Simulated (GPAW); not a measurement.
# KTaO3: what the settings do to the optical spectrum, part 2 of 2

Aim: to see which settings the spectrum of KTaO3 depends on, and what each costs.

GPAW 26.7.0; DFT, PBE, plane-wave PAW (GPAW data sets), scalar-relativistic, RPA, optical limit.

So far. Step 6 (Scissors of 0.75 eV): ε∞ goes from 4.72 to 4.35 and the main peak goes from 5.11 to 5.86 eV, at about the same cost with the bands' step included (this step alone took 20 s, against 21 s).

### 7. Scissors of 1 eV (continued)

The runs together. Table of Im ε by photon energy; read off at these points:

```csv
photon energy (eV),base run,scissors of 1 eV
0.000,0,0
0.250,0.00691,0.00381
0.500,0.0141,0.00772
0.750,0.0220,0.0118
1.000,0.0309,0.0162
1.250,0.0417,0.0211
1.500,0.0552,0.0267
1.750,0.0734,0.0331
2.000,0.100,0.0409
2.250,0.145,0.0507
2.500,0.246,0.0634
2.750,0.658,0.0809
3.000,1.57,0.107
3.250,1.64,0.152
3.500,1.61,0.253
3.750,3.93,0.668
3.936,6.11,1.37
4.000,5.94,1.58
4.250,3.32,1.66
4.500,1.90,1.61
4.750,3.18,3.93
4.934,4.84,6.12
5.000,5.67,5.95
5.125,6.72,4.97
5.250,5.14,3.35
5.500,3.12,1.91
5.750,4.43,3.21
5.969,6.03,5.29
6.000,6.00,5.69
6.125,5.50,6.73
6.250,4.81,5.17
6.500,2.47,3.13
6.750,1.52,4.44
7.000,0.870,6.02
7.250,0.876,4.84
7.500,1.53,2.49
7.750,1.69,1.53
8.000,1.82,0.883
8.250,2.74,0.882
8.500,1.93,1.54
8.750,2.76,1.70
9.000,3.94,1.82
9.218,4.28,2.85
9.250,4.26,2.73
9.500,3.88,1.94
9.750,3.53,2.73
10.000,4.04,3.93
10.250,4.47,4.29
10.376,5.46,4.08
10.500,5.07,3.88
10.750,3.09,3.55
11.000,2.33,4.04
11.250,1.99,4.45
11.500,1.61,5.07
11.750,1.73,3.09
12.000,1.56,2.34
12.250,1.58,1.98
12.500,1.45,1.62
12.750,1.53,1.73
13.000,1.72,1.56
13.250,2.00,1.58
13.500,1.71,1.46
13.750,2.01,1.52
```

ε∞ goes from 4.72 to 4.25 and the main peak goes from 5.11 to 6.11 eV, at about the same cost with the bands' step included (this step alone took 20 s, against 21 s).

The most distinct maxima of the Im ε (base run) lie at 3.94, 5.12, 5.97, 8.21 and 10.38 eV, the highest at 5.12 eV. 

### 8. Scissors of 1.5 eV

df.py

```python
from gpaw.response.df import DielectricFunction

df = DielectricFunction('full.gpw', frequencies={'type': 'nonlinear', 'domega0': 0.03, 'omega2': 8},
                        ecut=70,
                        eta=0.12,
                        nbands=56,
                        eshift=1.5,
                        txt='df.txt')
for direction in ['x']:
    df.get_dielectric_function(xc='RPA', direction=direction, filename=f'df_{direction}.csv')
```

Run with:

```bash
$ OMP_NUM_THREADS=1 python df.py
```

The program printed:

```text
Using integrator: PointIntegrator
NonLinearFrequencyDescriptor(from 0.000 to 102.839 eV, 543 points)
Nonperiodic BCs:  [False False False]
Using integrator: PointIntegrator
NonLinearFrequencyDescriptor(from 0.000 to 102.839 eV, 543 points)
Nonperiodic BCs:  [False False False]

Calculating chi0 body with:
    Ground state adapter containing:
    Number of spins: 1
    Number of kpoints: 512
    Number of irreducible kpoints: 35
    Number of completely occupied states: 20
    Number of partially occupied states: 20

    Linear response parametrization:
    q_c: [0.0, 0.0, 0.0]
[...]
Calculating chi0 optical extensions with:
    Ground state adapter containing:
    Number of spins: 1
    Number of kpoints: 512
    Number of irreducible kpoints: 35
    Number of completely occupied states: 20
    Number of partially occupied states: 20

    Linear response parametrization:
    Number of frequency points: 543
    Planewave cutoff: 70.0
    Number of bands: 56
    Number of planewaves: 81
    Broadening (eta): 0.12
Integrating chi0 head and wings.

Symmetries of q_c:
    Direct symmetries (Uq -> q): 48
    Indirect symmetries (TUq -> q): 0
In total 48 allowed symmetries.

35 groups of equivalent kpoints. 93.1640625% reduction.

Integral kind: spectral function wings
```

Wall time 20 s (1 thread of Arm Neoverse V1, shared host); peak memory 0.44 GiB.

This step gave:

```
electronic dielectric constant ε∞, mean over x, y and z (by symmetry where fewer were run) : 4.060
main peak of Im epsilon, first axis                                                        : 6.612 eV
```

The Im ε has structure finer than the step of the table below, so its rows give means over 0.5 eV, whole bins alone (the curve runs from 0 to 14.0 eV). Peaks (eV: height): base run 3.94: 6.11, 5.12: 6.72, 5.97: 6.04, 8.21: 2.84, 10.38: 5.46; scissors of 1.5 eV 5.47: 6.11, 6.60: 6.70, 7.50: 6.06, 9.68: 2.80, 11.94: 5.38.

The runs together. The Im ε by photon energy; means over each step:

```csv
photon energy (eV),base run,scissors of 1.5 eV
0.5,0.0142,0.00603
1.0,0.0312,0.0126
1.5,0.0560,0.0202
2.0,0.103,0.0301
2.5,0.293,0.0440
3.0,1.47,0.0665
3.5,1.92,0.112
4.0,5.15,0.302
4.5,2.30,1.48
5.0,5.27,1.94
5.5,3.73,5.16
6.0,5.43,2.33
6.5,2.79,5.28
7.0,1.00,3.77
7.5,1.43,5.46
8.0,2.06,2.82
8.5,2.24,1.01
9.0,3.83,1.43
9.5,3.89,2.07
10.0,3.94,2.24
10.5,4.65,3.83
11.0,2.37,3.89
11.5,1.70,3.95
12.0,1.59,4.64
12.5,1.52,2.38
13.0,1.73,1.71
13.5,1.85,1.60
```

ε∞ goes from 4.72 to 4.06 and the main peak goes from 5.11 to 6.61 eV, at about the same cost with the bands' step included (this step alone took 20 s, against 21 s).

### 9. Cost and result

Times include the step that made the bands; memory is that of the last step alone.

Times are for 1 thread of Arm Neoverse V1, shared host. The series side by side:

```csv
no.,run,"electronic dielectric constant ε∞, mean over x, y and z (by symmetry where fewer were run)","main peak of Im epsilon, first axis (eV)",time,memory (GiB)
1,"dielectric function, RPA",4.723,5.114,2 min,0.44
2,scissors of 0.25 eV,4.588,5.364,2 min,0.44
3,scissors of 0.5 eV,4.465,5.613,2 min,0.44
4,scissors of 0.75 eV,4.352,5.864,2 min,0.44
5,scissors of 1 eV,4.247,6.115,2 min,0.44
6,scissors of 1.5 eV,4.060,6.612,2 min,0.44
```

### 10. What came out

| Item | Value |
| --- | --- |
| electronic dielectric constant ε∞, mean over x, y and z (by symmetry where fewer were run) (RPA) | 4.72 |
| main peak of Im epsilon, first axis | 5.11 eV |

**Reading.** ε∞ moves most in “scissors of 1.5 eV” (-14 %), “scissors of 1 eV” (-10 %) and “scissors of 0.75 eV” (-8 %). On the mesh the gap is 2.18 eV and the least direct gap 2.80 eV, so on this mesh the band edges lie at different points. Across the runs of step 9 the electronic dielectric constant ε∞, mean over x, y and z (by symmetry where fewer were run) runs from 4.06 (scissors of 1.5 eV) to 4.72 (dielectric function, RPA). Excitons and phonon-assisted transitions are missing; PBE gaps are as a rule too small, which pulls the onset down and ε∞ up. Spin-orbit coupling is left out although heavy atoms are present. The sum runs over mesh points, so small or evenly spaced maxima can still be ripples of the mesh. In this version of GPAW the matrix elements of the optical limit are incomplete, which can lower ε − 1 by up to a tenth where first-row anions or d states rule, and shift it by more in d metals.

[Machine, clock and banner lines and Python warnings are left out of the logs.]

[Logs are printed without paths, hosts, clocks, repeated set-up lines and the standing remarks that a program may print on its own settings, such as how far it seeks lower states.]

[Hosts, paths, dates, database ids (printed as entryN), source tags and the programs' standing remarks are cut or masked in the printed files.]
